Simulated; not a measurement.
**Fermi-contact shifts in LiFePO4**

How far does Fe shift the 7Li, 31P and 17O resonances of LiFePO4 at 320 K?

Main program and level: unnamed code; DFT, PBEsol+U, plane-wave PAW, default files (PAW set soft_2), collinear spin, scalar-relativistic.

## Step 1: The starting structure

It takes space group Pnma (No. 62, orthorhombic). The conventional cell has a = 10.414 Å, b = 6.244 Å, c = 4.799 Å, α = 90.00°, β = 90.00°, γ = 90.00°. Nearest to Fe lie 6 O at 2.13 to 2.22 Å. P has 4 O at 1.54 to 1.59 Å nearest. Nearest to O lie 1 P at 1.54 Å and 2 Li at 2.14 to 2.38 Å and 1 Fe at 2.22 Å. O has 1 P at 1.56 Å and 2 Fe at 2.17 Å and 1 Li at 2.45 Å nearest. Nearest to O lie 1 P at 1.59 Å and 1 Li at 2.01 Å and 2 Fe at 2.13 Å. Nearest to Li lie 6 O at 2.01 to 2.45 Å. Farther neighbours and most contacts between anions are not listed. That group holds within 0.01 Å; judged at 0.001 Å it is P2_1/c (No. 14).

The cell is a computed entry of the Materials Project; it need not be the form that is stable at ambient conditions. The atoms were relaxed beforehand at this level of theory at fixed cell, with all moments parallel.

## Step 2: The ferromagnetic state

The hyperfine field is read from the state with all Fe moments parallel, which stands for the saturated paramagnet. A Hubbard U holds the open shell closer to the ion than the plain functional does, which changes how much spin reaches the ligands.

File input.yaml:

```yaml
crystal:
  lattice:
    - [4.7993150485, 0.0, 0.0]
    - [0.0, 10.414403, 0.0]
    - [-4.7975448245, 0.0, 6.2435008115]
  atoms:
    - { symbol: Fe, position: [0.0, 0.5, 0.5], spin: 4.0 }
    - { symbol: Fe, position: [0.0, 0.0, 0.0], spin: 4.0 }
    - { symbol: Fe, position: [0.5, 0.5, 0.0], spin: 4.0 }
    - { symbol: Fe, position: [0.5, 0.0, 0.5], spin: 4.0 }
    - { symbol: P, position: [0.3296037112, 0.9064516338, 0.7500039092] }
    - { symbol: P, position: [0.3296037112, 0.5935483662, 0.2500039092] }
    - { symbol: P, position: [0.6703962888, 0.4064516338, 0.7499960908] }
    - { symbol: P, position: [0.6703962888, 0.0935483662, 0.2499960908] }
    - { symbol: O, position: [0.6502424607, 0.8422268176, 0.9540321432] }
    - { symbol: O, position: [0.2421263473, 0.8422409612, 0.5459131023] }
    - { symbol: O, position: [0.6502424607, 0.6577731824, 0.4540321432] }
    - { symbol: O, position: [0.2421263473, 0.6577590388, 0.0459131023] }
    - { symbol: O, position: [0.3497575393, 0.3422268176, 0.5459678568] }
    - { symbol: O, position: [0.7578736527, 0.3422409612, 0.9540868977] }
    - { symbol: O, position: [0.7578736527, 0.1577590388, 0.4540868977] }
    - { symbol: O, position: [0.3497575393, 0.1577731824, 0.0459678568] }
    - { symbol: O, position: [0.004507819, 0.9156941749, 0.7500341078] }
    - { symbol: O, position: [0.004507819, 0.5843058251, 0.2500341078] }
    - { symbol: O, position: [0.995492181, 0.4156941749, 0.7499658922] }
    - { symbol: O, position: [0.995492181, 0.0843058251, 0.2499658922] }
    - { symbol: O, position: [0.5339022746, 0.9540138392, 0.2500044219] }
    - { symbol: O, position: [0.5339022746, 0.5459861608, 0.7500044219] }
    - { symbol: O, position: [0.4660977254, 0.4540138392, 0.2499955781] }
    - { symbol: O, position: [0.4660977254, 0.0459861608, 0.7499955781] }
    - { symbol: Li, position: [0.7526999537, 0.7890253703, 0.2500575346] }
    - { symbol: Li, position: [0.7526999537, 0.7109746297, 0.7500575346] }
    - { symbol: Li, position: [0.2473000463, 0.2890253703, 0.2499424654] }
    - { symbol: Li, position: [0.2473000463, 0.2109746297, 0.7499424654] }
magnetization:
  spin_polarized: true
kpoints:
  mp_grid: { grid: [6, 3, 4] }
scf:
  lower_state_search: "off"
  occupations: { method: fermi_dirac, width: 0.02 }
hamiltonian:
  xc: pbesol
  hubbard: [{ species: Fe, l: d, u_eff: 4 }]
output:
  efg:
    contact_densities: true
    quadrupole_moments_barn: { O: -0.02558, Li: -0.0401 }
  forces: false
  write_density: true
  write_potential: true
  elf: true
  volumetric_format: npy
```

Started as:

```console
> dft run input.yaml --threads 4 --pin off --max-ram 16384MiB --backend cpu --events-out ev --progress --plain --runs-dir out
```

Numbers of over 12 decimals in the logs are rounded to 6 here.

Output:

```text
[a pick of lines, long numbers rounded; other set-up, energy and force rows are left out]
Functional definition: PBEsol
Crystal: 28 atoms, lattice volume = 312.063 Å³
Basis set: ecut = 420 eV, 6079 PW (Γ)
Symmetry: 4 space group operations
Magnetic group: BNS 14.75 (UNI 82), of the structure as read, at distance tolerance 6.8e-5 Å
k-points: 28 of 72
Functional: x = pbesol(κ = 0.804, μ = 0.123457), c = pbesol(β = 0.046)
SCF iter   1: F=—  HF=-30583.511910 eV  |F-HF|=—  |Δ(HF+E_count)|=         —  Δρ=3.24e-1 (↑8.45e-2 ↓3.24e-1)  dr2=5.60e2  dr2_m=4.73e1  M=4.043 μB ∫|m|=4.782 μB  β_m=0.30  ethr=3.10e-3  ⟨swp⟩=6.9  Hψ=32977  notcnv=0  defer=223
preconditioner: auto → Kerker (q_TF=auto, 2.516 Å⁻¹)  [metal: Δε(μ)=0.001 eV  Ē_g=14.678 eV  σ=0.020 eV  W_gap=0.02  n_scr=86 (ndim 8)  ℏωp=25.9 eV  f_vac=0.003  D(μ)=27.70/eV (n_scr^D=324)]
SCF iter   2: F=—  HF=-30556.395056 eV  |F-HF|=—  |Δ(HF+E_count)|=    2.71e1  Δρ=7.19e-2 (↑6.79e-2 ↓7.19e-2)  dr2=3.85e1  dr2_m=4.76e-1  M=16.001 μB ∫|m|=16.157 μB  β_m=0.30  ethr=3.10e-3  ⟨swp⟩=4.5  Hψ=18474  notcnv=0  defer=1382
SCF iter   3: F=—  HF=-30548.710984 eV  |F-HF|=—  |Δ(HF+E_count)|=    7.68e0  Δρ=4.14e-2 (↑3.45e-2 ↓4.14e-2)  dr2=1.20e1  dr2_m=3.60e-1  M=16.000 μB ∫|m|=16.084 μB  β_m=0.30  ethr=3.10e-3  ⟨swp⟩=2.7  Hψ=14706  notcnv=0  defer=1407
SCF iter   4: F=—  HF=-30547.542002 eV  |F-HF|=—  |Δ(HF+E_count)|=    1.17e0  Δρ=3.46e-2 (↑1.93e-2 ↓3.46e-2)  dr2=4.79e0  dr2_m=6.31e-1  M=16.000 μB ∫|m|=16.082 μB  β_m=0.51  ethr=3.10e-3  ⟨swp⟩=2.6  Hψ=13069  notcnv=0  defer=1411
SCF iter   5: F=—  HF=-30549.907916 eV  |F-HF|=—  |Δ(HF+E_count)|=    2.37e0  Δρ=2.14e-2 (↑9.22e-3 ↓2.14e-2)  dr2=1.46e0  dr2_m=2.56e-1  M=16.000 μB ∫|m|=16.087 μB  β_m=0.75  ethr=2.50e-3  ⟨swp⟩=2.8  Hψ=9913  notcnv=0  defer=1404
SCF iter   6: F=—  HF=-30550.792231 eV  |F-HF|=—  |Δ(HF+E_count)|=   8.84e-1  Δρ=3.68e-3 (↑3.35e-3 ↓3.68e-3)  dr2=1.66e-1  dr2_m=2.93e-3  M=16.000 μB ∫|m|=16.078 μB  β_m=0.77  ethr=7.59e-4  ⟨swp⟩=3.7  Hψ=15351  notcnv=0  defer=1385
SCF iter   7: F=—  HF=-30550.785835 eV  |F-HF|=—  |Δ(HF+E_count)|=   6.40e-3  Δρ=2.36e-3 (↑2.10e-3 ↓2.36e-3)  dr2=5.63e-2  dr2_m=2.02e-3  M=16.000 μB ∫|m|=16.077 μB  β_m=0.84  ethr=8.66e-5  ⟨swp⟩=3.0  Hψ=13601  notcnv=0  defer=1385
preconditioner: auto → Resta (q_TF=auto, 2.516 Å⁻¹)  ε∞=4.1  [insulator: Δε(μ)=3.189 eV  Ē_g=14.765 eV  σ=0.020 eV  W_gap=1.00  n_scr=86 (ndim 8)  ℏωp=25.9 eV  f_vac=0.052  D(μ)=0.00/eV (n_scr^D=0)  ε∞_Penn≈4.1]
SCF iter   8: F=—  HF=-30550.797742 eV  |F-HF|=—  |Δ(HF+E_count)|=   1.19e-2  Δρ=8.67e-4 (↑8.67e-4 ↓8.16e-4)  dr2=8.15e-3  dr2_m=3.19e-4  M=16.000 μB ∫|m|=16.075 μB  β_m=0.90  ethr=2.93e-5  ⟨swp⟩=3.1  Hψ=12576  notcnv=0  defer=1385
SCF iter   9: F=—  HF=-30550.802211 eV  |F-HF|=—  |Δ(HF+E_count)|=   4.47e-3  Δρ=5.92e-4 (↑5.92e-4 ↓5.32e-4)  dr2=2.66e-3  dr2_m=6.17e-5  M=16.000 μB ∫|m|=16.074 μB  β_m=0.79  ethr=4.24e-6  ⟨swp⟩=2.5  Hψ=12283  notcnv=0  defer=1385
SCF iter  10: F=—  HF=-30550.802094 eV  |F-HF|=—  |Δ(HF+E_count)|=   1.17e-4  Δρ=2.10e-4 (↑1.83e-4 ↓2.10e-4)  dr2=2.83e-4  dr2_m=2.31e-5  M=16.000 μB ∫|m|=16.075 μB  β_m=0.85  ethr=1.39e-6  ⟨swp⟩=2.1  Hψ=11994  notcnv=0  defer=1385
[...]
SCF iter  18: F=—  HF=-30550.802752 eV  |F-HF|=—  |Δ(HF+E_count)|=   2.33e-5  Δρ=3.88e-5 (↑1.16e-5 ↓3.88e-5)  dr2=2.02e-6  dr2_m=1.03e-6  M=16.000 μB ∫|m|=16.075 μB  β_m=0.13  ethr=1.05e-9  ⟨swp⟩=2.5  Hψ=11538  notcnv=0  defer=1385
SCF iter  19: F=—  HF=-30550.802769 eV  |F-HF|=—  |Δ(HF+E_count)|=   1.70e-5  Δρ=3.47e-5 (↑4.01e-6 ↓3.47e-5)  dr2=1.25e-6  dr2_m=8.52e-7  M=16.000 μB ∫|m|=16.075 μB  β_m=0.14  ethr=1.05e-9  ⟨swp⟩=2.1  Hψ=11447  notcnv=0  defer=1385
SCF iter  20: F=—  HF=-30550.802793 eV  |F-HF|=—  |Δ(HF+E_count)|=   2.40e-5  Δρ=3.05e-5 (↑3.93e-6 ↓3.05e-5)  dr2=1.05e-6  dr2_m=6.59e-7  M=16.000 μB ∫|m|=16.075 μB  β_m=0.46  ethr=6.53e-10  ⟨swp⟩=3.0  Hψ=12008  notcnv=0  defer=1385
SCF iter  21: F=—  HF=-30550.802857 eV  |F-HF|=—  |Δ(HF+E_count)|=   6.42e-5  Δρ=1.84e-5 (↑5.36e-6 ↓1.84e-5)  dr2=5.67e-7  dr2_m=2.23e-7  M=16.000 μB ∫|m|=16.075 μB  β_m=0.79  ethr=5.48e-10  ⟨swp⟩=3.6  Hψ=17152  notcnv=0  defer=1385
SCF iter  22: F=—  HF=-30550.802885 eV  |F-HF|=—  |Δ(HF+E_count)|=   2.77e-5  Δρ=1.41e-5 (↑7.91e-6 ↓1.41e-5)  dr2=6.41e-7  dr2_m=1.08e-7  M=16.000 μB ∫|m|=16.075 μB  β_m=0.88  ethr=2.95e-10  ⟨swp⟩=4.0  Hψ=18179  notcnv=0  defer=1385
SCF iter  23: F=—  HF=-30550.802885 eV  |F-HF|=—  |Δ(HF+E_count)|=   3.87e-7  Δρ=8.28e-6 (↑3.09e-6 ↓8.28e-6)  dr2=1.22e-7  dr2_m=4.46e-8  M=16.000 μB ∫|m|=16.075 μB  β_m=0.94  ethr=2.95e-10  ⟨swp⟩=2.1  Hψ=11496  notcnv=0  defer=1385
SCF iter  24: F=—  HF=-30550.802886 eV  |F-HF|=—  |Δ(HF+E_count)|=   4.05e-7  Δρ=6.44e-6 (↑6.19e-7 ↓6.44e-6)  dr2=3.70e-8  dr2_m=2.98e-8  M=16.000 μB ∫|m|=16.075 μB  β_m=0.97  ethr=5.21e-11  ⟨swp⟩=15.2  Hψ=40256  notcnv=0
SCF iter  25: F=—  HF=-30550.802886 eV  |F-HF|=—  |Δ(HF+E_count)|=   1.96e-7  Δρ=5.86e-6 (↑1.01e-6 ↓5.86e-6)  dr2=3.27e-8  dr2_m=2.48e-8  M=16.000 μB ∫|m|=16.075 μB  β_m=0.98  ethr=1.92e-11  ⟨swp⟩=2.8  Hψ=15515  notcnv=0
SCF iter  26: F=—  HF=-30550.802887 eV  |F-HF|=—  |Δ(HF+E_count)|=   6.43e-7  Δρ=5.38e-6 (↑3.60e-6 ↓5.38e-6)  dr2=9.27e-8  dr2_m=1.76e-8  M=16.000 μB ∫|m|=16.075 μB  β_m=0.99  ethr=1.70e-11  ⟨swp⟩=4.7  Hψ=24022  notcnv=0
[...]
electrostatic potential = -620.906288 V   contact ρ = 2143.445754 e/Å³   contact ρ_s (e/Å³): all electrons +0.300041, valence +0.355025
  atom  11  O  V_zz =    +7.632238   η = 0.3255   by run symmetry: allowed   C_q = -4.7207 MHz
            electrostatic potential = -620.906087 V   contact ρ = 2143.445617 e/Å³   contact ρ_s (e/Å³): all electrons +0.299922, valence +0.354890
  atom  12  O  V_zz =    +7.630419   η = 0.3265   by run symmetry: allowed   C_q = -4.7196 MHz
            electrostatic potential = -620.906288 V   contact ρ = 2143.445754 e/Å³   contact ρ_s (e/Å³): all electrons +0.300041, valence +0.355025
  atom  13  O  V_zz =    +7.632238   η = 0.3255   by run symmetry: allowed   C_q = -4.7207 MHz
            electrostatic potential = -620.906087 V   contact ρ = 2143.445617 e/Å³   contact ρ_s (e/Å³): all electrons +0.299922, valence +0.354890
  atom  14  O  V_zz =    +7.630419   η = 0.3265   by run symmetry: allowed   C_q = -4.7196 MHz
            electrostatic potential = -620.906288 V   contact ρ = 2143.445754 e/Å³   contact ρ_s (e/Å³): all electrons +0.300041, valence +0.355025
  atom  15  O  V_zz =    +7.630419   η = 0.3265   by run symmetry: allowed   C_q = -4.7196 MHz
            electrostatic potential = -620.906288 V   contact ρ = 2143.445754 e/Å³   contact ρ_s (e/Å³): all electrons +0.300041, valence +0.355025
  atom  16  O  V_zz =    +7.632238   η = 0.3255   by run symmetry: allowed   C_q = -4.7207 MHz
            electrostatic potential = -620.906087 V   contact ρ = 2143.445617 e/Å³   contact ρ_s (e/Å³): all electrons +0.299922, valence +0.354890
  atom  17  O  V_zz =    +8.970207   η = 0.2510   by run symmetry: allowed   C_q = -5.5483 MHz
            electrostatic potential = -620.120198 V   contact ρ = 2142.555713 e/Å³   contact ρ_s (e/Å³): all electrons +0.827419, valence +0.904877
  atom  18  O  V_zz =    +8.970207   η = 0.2510   by run symmetry: allowed   C_q = -5.5483 MHz
            electrostatic potential = -620.120198 V   contact ρ = 2142.555713 e/Å³   contact ρ_s (e/Å³): all electrons +0.827419, valence +0.904877
  atom  19  O  V_zz =    +8.970207   η = 0.2510   by run symmetry: allowed   C_q = -5.5483 MHz
            electrostatic potential = -620.120198 V   contact ρ = 2142.555713 e/Å³   contact ρ_s (e/Å³): all electrons +0.827419, valence +0.904877
  atom  20  O  V_zz =    +8.970207   η = 0.2510   by run symmetry: allowed   C_q = -5.5483 MHz
            electrostatic potential = -620.120198 V   contact ρ = 2142.555713 e/Å³   contact ρ_s (e/Å³): all electrons +0.827419, valence +0.904877
  atom  21  O  V_zz =    +6.979468   η = 0.0158   by run symmetry: allowed   C_q = -4.3170 MHz
            electrostatic potential = -620.442714 V   contact ρ = 2143.154209 e/Å³   contact ρ_s (e/Å³): all electrons +0.593829, valence +0.692975
  atom  22  O  V_zz =    +6.979468   η = 0.0158   by run symmetry: allowed   C_q = -4.3170 MHz
            electrostatic potential = -620.442714 V   contact ρ = 2143.154209 e/Å³   contact ρ_s (e/Å³): all electrons +0.593829, valence +0.692975
  atom  23  O  V_zz =    +6.979468   η = 0.0158   by run symmetry: allowed   C_q = -4.3170 MHz
            electrostatic potential = -620.442714 V   contact ρ = 2143.154209 e/Å³   contact ρ_s (e/Å³): all electrons +0.593829, valence +0.692975
  atom  24  O  V_zz =    +6.979468   η = 0.0158   by run symmetry: allowed   C_q = -4.3170 MHz
            electrostatic potential = -620.442714 V   contact ρ = 2143.154209 e/Å³   contact ρ_s (e/Å³): all electrons +0.593829, valence +0.692975
  atom  25  Li V_zz =    +0.114123   η = 0.7691   by run symmetry: allowed   C_q = -0.1107 MHz
            electrostatic potential = -168.773819 V   contact ρ = 92.828526 e/Å³   contact ρ_s (e/Å³): all electrons +0.002279, valence +0.002293
  atom  26  Li V_zz =    +0.114123   η = 0.7691   by run symmetry: allowed   C_q = -0.1107 MHz
            electrostatic potential = -168.773819 V   contact ρ = 92.828526 e/Å³   contact ρ_s (e/Å³): all electrons +0.002279, valence +0.002293
  atom  27  Li V_zz =    +0.114123   η = 0.7691   by run symmetry: allowed   C_q = -0.1107 MHz
            electrostatic potential = -168.773819 V   contact ρ = 92.828526 e/Å³   contact ρ_s (e/Å³): all electrons +0.002279, valence +0.002293
  atom  28  Li V_zz =    +0.114123   η = 0.7691   by run symmetry: allowed   C_q = -0.1107 MHz
            electrostatic potential = -168.773819 V   contact ρ = 92.828526 e/Å³   contact ρ_s (e/Å³): all electrons +0.002279, valence +0.002293
--- Band table (eV; the first three rows and the last of 56) ---
  k-point 0 ↑: bands = ["-82.1273", "-82.1273", "-82.1262", "-82.1262", "-49.3688", "-49.3688", "-49.3650", "-49.3650", "-47.9600", "-47.9600", "-47.9470", "-47.9470", "-47.5950", "-47.5950", "-47.5851", "-47.5851", "-37.1407", "-37.1406", "-37.1400", "-37.1399", "-15.3655", "-15.3047", "-15.0155", "-14.9767", "-12.8832", "-12.8684", "-12.8647", "-12.8578", "-12.4909", "-12.4507", "-12.4002", "-12.3828", "-12.3793",  [...]
  k-point 1 ↑: bands = ["-82.1271", "-82.1271", "-82.1263", "-82.1263", "-49.3683", "-49.3683", "-49.3656", "-49.3656", "-47.9582", "-47.9582", "-47.9488", "-47.9488", "-47.5936", "-47.5936", "-47.5866", "-47.5866", "-37.1406", "-37.1405", "-37.1401", "-37.1400", "-15.3132", "-15.2632", "-15.0584", "-15.0389", "-12.8805", "-12.8675", "-12.8674", "-12.8602", "-12.5111", "-12.4465", "-12.4325", "-12.3873", "-12.3771",  [...]
  k-point 2 ↑: bands = ["-82.1268", "-82.1268", "-82.1265", "-82.1265", "-49.3672", "-49.3672", "-49.3667", "-49.3667", "-47.9548", "-47.9548", "-47.9522", "-47.9522", "-47.5908", "-47.5908", "-47.5895", "-47.5895", "-37.1403", "-37.1403", "-37.1403", "-37.1403", "-15.1809", "-15.1809", "-15.1615", "-15.1615", "-12.8740", "-12.8740", "-12.8645", "-12.8645", "-12.5058", "-12.5058", "-12.4038", "-12.4038", "-12.3122",  [...]
  k-point 27 ↓: bands = ["-77.9123", "-77.9123", "-77.9106", "-77.9106", "-44.5876", "-44.5876", "-44.5821", "-44.5821", "-44.0713", "-44.0713", "-44.0556", "-44.0556", "-43.9071", "-43.9071", "-43.8951", "-43.8951", "-37.1397", "-37.1397", "-37.1396", "-37.1396", "-15.0632", "-15.0632", "-14.8555", "-14.8555", "-13.0648", "-13.0648", "-12.8275", "-12.8275", "-12.3582", "-12.3582", "-12.2591", "-12.2591", "-12.2390", [...]
Occupation matrices written to <dir>
[key lines of the parts left out:]
SCF converged after 27 iterations
Magnetization: 16.0000 μB (104.0000 up, 88.0000 down)
Free energy (F): -30550.802887 eV
Fermi energy:    7.432425 eV
```

Elapsed: 2.7 min, on 4 threads of Arm Neoverse V1, shared host; peak memory 2.5 GiB.

The cell holds 16.00 μB on 4 Fe, so S = 2.00. The contact field is B = (2μ₀/3) μB ρ_s, 7.769 T for 1 e/Å³, and A_iso = γB/(2πS) sums over all ions. The valence part leaves out the polarisation of the shells that the files keep in the core (H has none; for Li and Na most or all inner electrons count as valence):

```
site  atom  atoms in cell                                           links to Fe  field (T)  valence part (T)  A_iso (MHz)
  Li    25              4  6 Fe through links of 94° (4), 111° (2) and 122° (2)     0.0177            0.0178        0.147
   P     5              4      4 Fe through links of 91 to 93° (4) and 126° (2)     0.0806            0.0893        0.695
O(1)     9              8                              bonded to 1 Fe at 2.22 Å       2.33              2.76        -6.73
O(2)    17              4                              bonded to 2 Fe at 2.17 Å       6.43              7.03        -18.6
O(3)    21              4                              bonded to 2 Fe at 2.13 Å       4.61              5.38        -13.3
```

Spin density in the ab plane at fractional z = 0.250, with atoms of P and O and Li within 0.2 Å of it.

Values in e/Å³, 24 rows by 14 columns, each cell a mean:
```
0.00 0.00 0.00 0.01 0.00 0.01 0.07 0.11 0.04 0.02 0.01 0.00 0.00 0.00
0.00 0.00 0.00 0.00 0.00 0.00 0.04 0.05 0.04 0.02 0.01 0.00 0.00 0.00
0.00 0.00 0.00 0.00 0.00 0.00 0.00 0.00 0.00 0.00 0.00 0.00 0.00 0.00
0.00 0.00 0.00 0.00 0.00 0.00 0.00 0.00 0.00 0.00 0.00 0.00 0.00 0.00
0.00 0.00 0.00 0.00 0.00 0.00 0.00 0.00 0.00 0.00 0.00 0.00 0.00 0.00
0.00 0.00 0.00 0.00 0.00 0.00 0.00 0.00 0.00 0.00 0.00 0.00 0.00 0.00
0.00 0.00 0.00 0.00 0.00 0.00 0.00 0.00 0.00 0.00 0.00 0.00 0.00 0.00
0.00 0.00 0.00 0.01 0.01 0.00 0.00 0.00 0.00 0.00 0.00 0.00 0.00 0.00
0.02 0.01 0.01 0.01 0.01 0.00 0.00 0.00 0.00 0.00 0.00 0.00 0.00 0.02
0.07 0.02 0.01 0.01 0.00 0.00 0.00 0.00 0.00 0.00 0.00 0.00 0.01 0.07
0.08 0.02 0.00 0.00 0.00 0.00 0.00 0.00 0.00 0.00 0.00 0.00 0.01 0.06
0.01 0.01 0.00 0.00 0.00 0.00 0.01 0.03 0.01 0.00 0.01 0.01 0.00 0.01
0.00 0.00 0.00 0.00 0.01 0.02 0.06 0.12 0.04 0.00 0.01 0.01 0.00 0.00
0.00 0.00 0.00 0.00 0.01 0.03 0.04 0.05 0.02 0.00 0.00 0.00 0.00 0.00
0.00 0.00 0.00 0.00 0.00 0.00 0.00 0.00 0.00 0.00 0.00 0.00 0.00 0.00
0.00 0.00 0.00 0.00 0.00 0.00 0.00 0.00 0.00 0.00 0.00 0.00 0.00 0.00
0.00 0.00 0.00 0.00 0.00 0.00 0.00 0.00 0.00 0.00 0.00 0.00 0.00 0.00
0.00 0.00 0.00 0.00 0.00 0.00 0.00 0.00 0.00 0.00 0.00 0.00 0.00 0.00
0.00 0.00 0.00 0.00 0.00 0.00 0.00 0.00 0.00 0.00 0.00 0.00 0.00 0.00
0.00 0.00 0.00 0.00 0.00 0.00 0.00 0.00 0.00 0.00 0.01 0.01 0.00 0.00
0.02 0.01 0.00 0.00 0.00 0.00 0.00 0.00 0.00 0.00 0.01 0.01 0.01 0.02
0.09 0.04 0.00 0.00 0.00 0.00 0.00 0.00 0.00 0.00 0.00 0.01 0.01 0.03
0.09 0.04 0.00 0.00 0.00 0.00 0.00 0.00 0.00 0.00 0.00 0.00 0.01 0.04
0.01 0.00 0.00 0.01 0.01 0.00 0.01 0.02 0.00 0.00 0.00 0.00 0.00 0.01
```
Columns run along a (4.8 Å), rows up along b (10.4 Å). Atoms in or near the plane, at fractional coordinates: P at (0.33, 0.59), P at (0.67, 0.09), O at (0.00, 0.58), O at (0.00, 0.08), O at (0.53, 0.95), O at (0.47, 0.45), Li at (0.75, 0.79), Li at (0.25, 0.29).

(Continued in part 2 of 2.)

[Logs are printed without paths, hosts, clocks, repeated set-up lines and the standing remarks that a program may print on its own settings, such as how far it seeks lower states.]

[Hosts, paths, dates, database ids (printed as entryN), source tags and the programs' standing remarks are cut or masked in the printed files.]
